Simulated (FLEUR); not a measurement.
# Magnetic state of MnPt from several starts, part 2 of 3

Aim: find out whether MnPt carries moments, and which collinear order costs least.

FLEUR MaX-R8.1; PBE; all-electron FLAPW, Dirac cores, scalar-relativistic bands.

So far, largest spin moment in the muffin-tin sphere (μB): step 2 (start 1: ferro +) 3.81; step 3 (order 2, typed as antiferro q=(1/2,1/2,0) +-) 3.78.

### 4. Start 3: antiferro q=(0,0,1/2) +-

Reversing part of the moments tests the sign of the couplings between them.

The cell is doubled to 4 atoms to hold this order. The mesh is halved along the doubled vector, so that both cells sample the same points. The k list default-1 (kpts.xml, not shown) is a Γ-centred 12×12×6 mesh.

File inp.xml:

```
<?xml version="1.0" encoding="UTF-8" standalone="no"?>
<fleurInput fleurInputVersion="0.39">
   <comment>
      MnPt
   </comment>
   <calculationSetup>
      <cutoffs Kmax="3.6" Gmax="10.8" GmaxXC="10.8" numbands="0"/>
      <scfLoop itmax="90" minDistance="0.00002" maxIterBroyd="15" imix="Anderson" alpha="0.05" precondParam="0.0" spinf="2.0" sdNocoIR="T"/>
      <coreElectrons ctail="T" frcor="F" kcrel="0" coretail_lmax="0"/>
      <xcFunctional name="pbe" relativisticCorrections="F"/>
      <magnetism jspins="2"/>
      <soc l_soc="F" theta="0.0" phi="0.0" spav="F"/>
      <expertModes spex="0" secvar="F"/>
      <geometryOptimization l_f="F" forcealpha="1.0" forcemix="BFGS" epsdisp="0.00001" epsforce="0.00001"/>
      <ldaU l_linMix="F" mixParam="0.05" spinf="1.0"/>
   </calculationSetup>
   <cell>
      <bzIntegration valenceElectrons="62.0" mode="hist" fermiSmearingEnergy="0.00183747">
         <kPointListSelection listName="default-1"/>
         <xi:include xmlns:xi="http://www.w3.org/2001/XInclude" href="kpts.xml"> </xi:include>
      </bzIntegration>
      <xi:include xmlns:xi="http://www.w3.org/2001/XInclude" href="sym.xml"> </xi:include>
      <bulkLattice scale="1.0">
         <bravaisMatrix>
            <row-1>    5.3479249326179996     0.0000000000000000     0.0000000000000000</row-1>
            <row-2>    0.0000000000000000     5.3479249326179996     0.0000000000000000</row-2>
            <row-3>    0.0000000000000000     0.0000000000000000    13.8327952320719998</row-3>
         </bravaisMatrix>
      </bulkLattice>
   </cell>
   <atomSpecies>
      <species name="Manganese 3.500" element="Mn" atomicNumber="25">
         <mtSphere radius="2.5" gridPoints="827" logIncrement="0.015"/>
         <atomicCutoffs lmax="10" lnonsphr="8"/>
         <electronConfig flipSpins="F">
            <coreConfig>(1s1/2) (2s1/2) (2p1/2) (2p3/2)</coreConfig>
            <valenceConfig>(3s1/2) (3p1/2) (3p3/2) (4s1/2) (3d3/2) (3d5/2)</valenceConfig>
            <stateOccupation state="(3d3/2)" spinUp="1.25" spinDown="0.75"/>
            <stateOccupation state="(3d5/2)" spinUp="3.0" spinDown="0.0"/>
         </electronConfig>
         <energyParameters s="4" p="4" d="3" f="4"/>
         <lo type="SCLO" l="0" n="3" eDeriv="0"/>
         <lo type="SCLO" l="1" n="3" eDeriv="0"/>
      </species>
      <species name="Manganese -3.500" element="Mn" atomicNumber="25">
         <mtSphere radius="2.5" gridPoints="827" logIncrement="0.015"/>
         <atomicCutoffs lmax="10" lnonsphr="8"/>
         <electronConfig flipSpins="F">
            <coreConfig>(1s1/2) (2s1/2) (2p1/2) (2p3/2)</coreConfig>
            <valenceConfig>(3s1/2) (3p1/2) (3p3/2) (4s1/2) (3d3/2) (3d5/2)</valenceConfig>
            <stateOccupation state="(3d3/2)" spinUp="0.75" spinDown="1.25"/>
            <stateOccupation state="(3d5/2)" spinUp="0.0" spinDown="3.0"/>
         </electronConfig>
         <energyParameters s="4" p="4" d="3" f="4"/>
         <lo type="SCLO" l="0" n="3" eDeriv="0"/>
         <lo type="SCLO" l="1" n="3" eDeriv="0"/>
      </species>
      <species name="Platinum (Pt)" element="Pt" atomicNumber="78">
         <mtSphere radius="2.5" gridPoints="827" logIncrement="0.016"/>
         <atomicCutoffs lmax="10" lnonsphr="8"/>
         <electronConfig flipSpins="F">
            <coreConfig>(1s1/2) (2s1/2) (2p1/2) (2p3/2) (3s1/2) (3p1/2) (3p3/2) (4s1/2) (3d3/2) (3d5/2) (4p1/2) (4p3/2) (5s1/2) (4d3/2) (4d5/2) (4f5/2) (4f7/2)</coreConfig>
            <valenceConfig>(5p1/2) (5p3/2) (6s1/2) (5d3/2) (5d5/2)</valenceConfig>
            <stateOccupation state="(6s1/2)" spinUp="0.500000" spinDown="0.500000"/>
            <stateOccupation state="(5d3/2)" spinUp="1.800000" spinDown="1.800000"/>
            <stateOccupation state="(5d5/2)" spinUp="2.700000" spinDown="2.700000"/>
         </electronConfig>
         <energyParameters s="6" p="6" d="5" f="5"/>
         <lo type="SCLO" l="1" n="5" eDeriv="0"/>
      </species>
   </atomSpecies>
   <atomGroups>
      <atomGroup species="Manganese 3.500">
         <relPos label="                   1">.0000000000 .0000000000 .0000000000</relPos>
         <force calculate="T" relaxXYZ="TTT"/>
      </atomGroup>
      <atomGroup species="Manganese -3.500">
         <relPos label="                   2">.0000000000 .0000000000 1.000/2.000</relPos>
         <force calculate="T" relaxXYZ="TTT"/>
      </atomGroup>
      <atomGroup species="Platinum (Pt)">
         <relPos label="                   3">1.000/2.000 1.000/2.000 1.000/4.000</relPos>
         <relPos label="                   4">1.000/2.000 1.000/2.000 -1.000/4.000</relPos>
         <force calculate="T" relaxXYZ="TTT"/>
      </atomGroup>
   </atomGroups>
   <output dos="F" band="F" slice="F">
      <bandDOS minEnergy="-.5*Htr" maxEnergy="0.5*Htr" sigma="0.015" storeEVData="T"/>
      <plotting iplot="0" polar="F">
         <plot TwoD="T" vec1="  1.0  0.0  0.0" vec2="  0.0  1.0  0.0" vec3="  0.0  0.0  1.0" zero="  0.0  0.0  0.0" file="plot"/>
      </plotting>
      <moessbauerParams electricFieldGradient="F" isomerShift="F" coreHyperfine="F" valenceHyperfine="F"/>
   </output>
</fleurInput>
```

File crystal.txt:

```
MnPt
&input film=F cartesian=F /
2.83000000000  0.00000000000  0.00000000000
0.00000000000  2.83000000000  0.00000000000
0.00000000000  0.00000000000  7.32000000000
1.8897261246
1.0 1.0 1.0

4
25 0.00000000000  0.00000000000  0.00000000000 : 3.500
25 0.00000000000  0.00000000000  0.50000000000 : -3.500
78 0.50000000000  0.50000000000  0.25000000000
78 0.50000000000  0.50000000000  0.75000000000

&kpt div1=12 div2=12 div3=6 gamma=T /
```

On the command line:

```bash
OMP_NUM_THREADS=1 inpgen -f crystal.txt > inpgen.log  # inp.xml is then edited as shown
OMP_NUM_THREADS=1 mpirun -n 4 fleur_MPI > fleur.log
```

The program printed:

```text
[banner, memory and clock lines left out]
Welcome to FLEUR        (www.flapw.de)
      MaX-Release 8.1          (www.max-centre.eu)

 ========== k-point set info ==========
 Selected k-point list: default-1
 k-point list type: mesh
 12 x 12 x 6
 Number of k points: 112

 [... set-up left out ...]
 Iteration:     1   Distance:      29.31423395 me/bohr^3
 Iteration:     2   Distance:      16.03948930 me/bohr^3
 Iteration:     3   Distance:      11.09545525 me/bohr^3
 Iteration:     4   Distance:       8.10118560 me/bohr^3
 Iteration:     5   Distance:       6.51233016 me/bohr^3
[...]
<sumOfEigenvalues value="   -23999.1196777381">
               <coreElectrons value="-23964.2459898765"/>
               <valenceElectrons value="-34.8736878615"/>
            </sumOfEigenvalues>
         [... left out ...]
            <freeEnergy value="-39210.8203517297"/>
            <extrapolationTo0K value="-39210.8199341742"/>
         </totalEnergy>
         <densityConvergence units="me/bohr^3">
            <chargeDensity spin="1" distance="0.0000061266"/>
            <chargeDensity spin="2" distance="0.0000062718"/>
            <overallChargeDensity distance="0.0000106135"/>
            <spinDensity distance="0.0000064106"/>
         </densityConvergence>
      </iteration>
```

Elapsed: 93 s, on 4 MPI ranks of Arm Neoverse V1, shared host; peak memory 0.31 GiB.

Spin moment in the muffin-tin sphere by atom:

| atom | spin moment in the muffin-tin sphere (μB) |
| --- | --- |
| Mn1 | 3.81 |
| Mn2 | -3.81 |
| Pt3 | 0.00 |
| Pt4 | 0.00 |

This step gave:

```
free energy                                                       : -1066980.7776 eV
program's band gap on this mesh (in a metal only a level spacing) : 6.10e-9 eV
magnetization                                                     : 0 μB
final state                                                       : antiferromagnetic
```

It lies 66.1 meV a seeded atom under the first start, and its largest moment is 3.81 μB against 3.81 μB.

### 5. Order 4, typed as antiferro q=(1/2,1/2,1/2) +-

An opposed order shows whether neighbours prefer unlike signs.

This order needs a doubled cell of 4 atoms. The mesh is halved along the doubled vector, so that both cells sample the same points. The k list default-1 (kpts.xml, not shown) is a Γ-centred 6×12×12 mesh.

Edit inp.xml of step 4 so:

```diff
@@ -24,5 +24,5 @@
          <bravaisMatrix>
-            <row-1>    5.3479249326179996     0.0000000000000000     0.0000000000000000</row-1>
-            <row-2>    0.0000000000000000     5.3479249326179996     0.0000000000000000</row-2>
-            <row-3>    0.0000000000000000     0.0000000000000000    13.8327952320719998</row-3>
+            <row-1>   10.6958498652359992     0.0000000000000000     0.0000000000000000</row-1>
+            <row-2>    5.3479249326179996     5.3479249326179996     0.0000000000000000</row-2>
+            <row-3>    5.3479249326179996     0.0000000000000000     6.9163976160359999</row-3>
          </bravaisMatrix>
@@ -77,3 +77,3 @@
       <atomGroup species="Manganese -3.500">
-         <relPos label="                   2">.0000000000 .0000000000 1.000/2.000</relPos>
+         <relPos label="                   2">1.000/2.000 .0000000000 .0000000000</relPos>
          <force calculate="T" relaxXYZ="TTT"/>
@@ -81,4 +81,4 @@
       <atomGroup species="Platinum (Pt)">
-         <relPos label="                   3">1.000/2.000 1.000/2.000 1.000/4.000</relPos>
-         <relPos label="                   4">1.000/2.000 1.000/2.000 -1.000/4.000</relPos>
+         <relPos label="                   3">-1.000/4.000 1.000/2.000 1.000/2.000</relPos>
+         <relPos label="                   4">1.000/4.000 1.000/2.000 1.000/2.000</relPos>
          <force calculate="T" relaxXYZ="TTT"/>
```

File crystal.txt:

```
MnPt
&input film=F cartesian=F /
5.66000000000  0.00000000000  0.00000000000
2.83000000000  2.83000000000  0.00000000000
2.83000000000  0.00000000000  3.66000000000
1.8897261246
1.0 1.0 1.0

4
25 0.00000000000  0.00000000000  0.00000000000 : 3.500
25 0.50000000000  0.00000000000  0.00000000000 : -3.500
78 0.75000000000  0.50000000000  0.50000000000
78 0.25000000000  0.50000000000  0.50000000000

&kpt div1=6 div2=12 div3=12 gamma=T /
```

The program printed:

```text
[banner, memory and clock lines left out]
Welcome to FLEUR        (www.flapw.de)
      MaX-Release 8.1          (www.max-centre.eu)

 ========== k-point set info ==========
 Selected k-point list: default-1
 k-point list type: mesh
 6 x 12 x 12
 Number of k points: 172

 [... set-up left out ...]
 Iteration:     1   Distance:      27.06905595 me/bohr^3
 Iteration:     2   Distance:      16.47362312 me/bohr^3
 Iteration:     3   Distance:      10.88340935 me/bohr^3
 Iteration:     4   Distance:       6.97741312 me/bohr^3
 Iteration:     5   Distance:       5.29147575 me/bohr^3
[...]
<sumOfEigenvalues value="   -23999.3689931679">
               <coreElectrons value="-23964.3946978841"/>
               <valenceElectrons value="-34.9742952838"/>
            </sumOfEigenvalues>
         [... left out ...]
            <freeEnergy value="-39210.8348461800"/>
            <extrapolationTo0K value="-39210.8345700501"/>
         </totalEnergy>
         <densityConvergence units="me/bohr^3">
            <chargeDensity spin="1" distance="0.0000122117"/>
            <chargeDensity spin="2" distance="0.0000107324"/>
            <overallChargeDensity distance="0.0000190393"/>
            <spinDensity distance="0.0000128891"/>
         </densityConvergence>
      </iteration>
```

It took 2.7 min on 4 MPI ranks; peak memory 0.36 GiB; 11 min of CPU time.

Numbers from this step:

- free energy: -1066981.1720 eV
- program's band gap on this mesh (in a metal only a level spacing): 5.02e-8 eV
- magnetization: 0 μB
- final state: antiferromagnetic
- largest moment: 3.713 μB

It lies 263 meV a seeded atom under the first start, and its largest moment is 3.71 μB against 3.81 μB.

### 6. Start 5: antiferro q=(0,1/2,1/2) +-

An opposed order shows whether neighbours prefer unlike signs.

This order needs a doubled cell of 4 atoms. The mesh is halved along the doubled vector, so that both cells sample the same points. The k list default-1 (kpts.xml, not shown) is a Γ-centred 12×6×12 mesh.

Edit inp.xml of step 5 so:

```diff
@@ -24,5 +24,5 @@
          <bravaisMatrix>
-            <row-1>   10.6958498652359992     0.0000000000000000     0.0000000000000000</row-1>
-            <row-2>    5.3479249326179996     5.3479249326179996     0.0000000000000000</row-2>
-            <row-3>    5.3479249326179996     0.0000000000000000     6.9163976160359999</row-3>
+            <row-1>    5.3479249326179996     0.0000000000000000     0.0000000000000000</row-1>
+            <row-2>    0.0000000000000000    10.6958498652359992     0.0000000000000000</row-2>
+            <row-3>    0.0000000000000000     5.3479249326179996     6.9163976160359999</row-3>
          </bravaisMatrix>
@@ -77,3 +77,3 @@
       <atomGroup species="Manganese -3.500">
-         <relPos label="                   2">1.000/2.000 .0000000000 .0000000000</relPos>
+         <relPos label="                   2">.0000000000 1.000/2.000 .0000000000</relPos>
          <force calculate="T" relaxXYZ="TTT"/>
@@ -81,4 +81,4 @@
       <atomGroup species="Platinum (Pt)">
-         <relPos label="                   3">-1.000/4.000 1.000/2.000 1.000/2.000</relPos>
-         <relPos label="                   4">1.000/4.000 1.000/2.000 1.000/2.000</relPos>
+         <relPos label="                   3">1.000/2.000 .0000000000 1.000/2.000</relPos>
+         <relPos label="                   4">1.000/2.000 1.000/2.000 1.000/2.000</relPos>
          <force calculate="T" relaxXYZ="TTT"/>
```

File crystal.txt:

```
MnPt
&input film=F cartesian=F /
2.83000000000  0.00000000000  0.00000000000
0.00000000000  5.66000000000  0.00000000000
0.00000000000  2.83000000000  3.66000000000
1.8897261246
1.0 1.0 1.0

4
25 0.00000000000  0.00000000000  0.00000000000 : 3.500
25 0.00000000000  0.50000000000  0.00000000000 : -3.500
78 0.50000000000  0.00000000000  0.50000000000
78 0.50000000000  0.50000000000  0.50000000000

&kpt div1=12 div2=6 div3=12 gamma=T /
```

The program printed:

```text
[banner, memory and clock lines left out]
Welcome to FLEUR        (www.flapw.de)
      MaX-Release 8.1          (www.max-centre.eu)

 ========== k-point set info ==========
 Selected k-point list: default-1
 k-point list type: mesh
 0 x 0 x 0
 Number of k points: 176

 [... set-up left out ...]
 Iteration:     1   Distance:      27.94496257 me/bohr^3
 Iteration:     2   Distance:      16.30589334 me/bohr^3
 Iteration:     3   Distance:      10.94645992 me/bohr^3
 Iteration:     4   Distance:       6.72545437 me/bohr^3
 Iteration:     5   Distance:       6.10652659 me/bohr^3
[...]
<sumOfEigenvalues value="   -23999.2098517818">
               <coreElectrons value="-23964.2535636387"/>
               <valenceElectrons value="-34.9562881432"/>
            </sumOfEigenvalues>
         [... left out ...]
            <freeEnergy value="-39210.8189351743"/>
            <extrapolationTo0K value="-39210.8184810325"/>
         </totalEnergy>
         <densityConvergence units="me/bohr^3">
            <chargeDensity spin="1" distance="0.0000034692"/>
            <chargeDensity spin="2" distance="0.0000034775"/>
            <overallChargeDensity distance="0.0000051014"/>
            <spinDensity distance="0.0000047152"/>
         </densityConvergence>
      </iteration>
```

It took 3.3 min on 4 MPI ranks; peak memory 0.42 GiB; 13 min of CPU time.

This step gave:

```yaml
free_energy: -1066980.7391 eV
magnetization: 0 μB
final_state: antiferromagnetic
largest_moment: 3.764 μB
```

It lies 46.8 meV a seeded atom under the first start, and its largest moment is 3.76 μB against 3.81 μB.

### 7. Order 6, typed as antiferro q=(0,1/2,0) +-

Another pattern of signs weighs the neighbour shells otherwise.

This order needs a doubled cell of 4 atoms. The mesh is halved along the doubled vector, so that both cells sample the same points.

Edit inp.xml of step 6 so:

```diff
@@ -26,3 +26,3 @@
             <row-2>    0.0000000000000000    10.6958498652359992     0.0000000000000000</row-2>
-            <row-3>    0.0000000000000000     5.3479249326179996     6.9163976160359999</row-3>
+            <row-3>    0.0000000000000000     0.0000000000000000     6.9163976160359999</row-3>
          </bravaisMatrix>
@@ -81,4 +81,4 @@
       <atomGroup species="Platinum (Pt)">
-         <relPos label="                   3">1.000/2.000 .0000000000 1.000/2.000</relPos>
-         <relPos label="                   4">1.000/2.000 1.000/2.000 1.000/2.000</relPos>
+         <relPos label="                   3">1.000/2.000 1.000/4.000 1.000/2.000</relPos>
+         <relPos label="                   4">1.000/2.000 -1.000/4.000 1.000/2.000</relPos>
          <force calculate="T" relaxXYZ="TTT"/>
```

File crystal.txt:

```
MnPt
&input film=F cartesian=F /
2.83000000000  0.00000000000  0.00000000000
0.00000000000  5.66000000000  0.00000000000
0.00000000000  0.00000000000  3.66000000000
1.8897261246
1.0 1.0 1.0

4
25 0.00000000000  0.00000000000  0.00000000000 : 3.500
25 0.00000000000  0.50000000000  0.00000000000 : -3.500
78 0.50000000000  0.25000000000  0.50000000000
78 0.50000000000  0.75000000000  0.50000000000

&kpt div1=12 div2=6 div3=12 gamma=T /
```

The program printed:

```text
[banner, memory and clock lines left out]
Welcome to FLEUR        (www.flapw.de)
      MaX-Release 8.1          (www.max-centre.eu)

 ========== k-point set info ==========
 Selected k-point list: default-1
 k-point list type: mesh
 12 x 6 x 12
 Number of k points: 196

 [... set-up left out ...]
 Iteration:     1   Distance:      27.54038953 me/bohr^3
 Iteration:     2   Distance:      16.44876621 me/bohr^3
 Iteration:     3   Distance:      11.08525988 me/bohr^3
 Iteration:     4   Distance:       7.48437523 me/bohr^3
 Iteration:     5   Distance:       5.81820721 me/bohr^3
[...]
<sumOfEigenvalues value="   -23999.4413578676">
               <coreElectrons value="-23964.4942544531"/>
               <valenceElectrons value="-34.9471034146"/>
            </sumOfEigenvalues>
         [... left out ...]
            <freeEnergy value="-39210.8320120619"/>
            <extrapolationTo0K value="-39210.8317738730"/>
         </totalEnergy>
         <densityConvergence units="me/bohr^3">
            <chargeDensity spin="1" distance="0.0000082522"/>
            <chargeDensity spin="2" distance="0.0000082639"/>
            <overallChargeDensity distance="0.0000125098"/>
            <spinDensity distance="0.0000107836"/>
         </densityConvergence>
      </iteration>
```

The job ended after 3.1 min (4 MPI ranks; peak memory 0.42 GiB).

Numbers from this step:

```yaml
free_energy: -1066981.0949 eV
program_s_band_gap_on_this_mesh_in_a_metal_only_a_level_spacing: 0.02732 eV
magnetization: 0 μB
final_state: antiferromagnetic
largest_moment: 3.758 μB
```

It lies 225 meV a seeded atom under the first start, and its largest moment is 3.76 μB against 3.81 μB.

(Continued in part 3 of 3.)

[Logs and program files are shortened in this print: banners, set-up blocks, solver, clock and traceback lines can be left out without a mark of their own.]

[Logs are printed without paths, hosts, clocks, repeated set-up lines and the standing remarks that a program may print on its own settings, such as how far it seeks lower states.]

[Hosts, paths, dates, database ids (printed as entryN), source tags and the programs' standing remarks are cut or masked in the printed files.]

[Where a cell is said to come from a database of computed structures, the database is the Materials Project.]
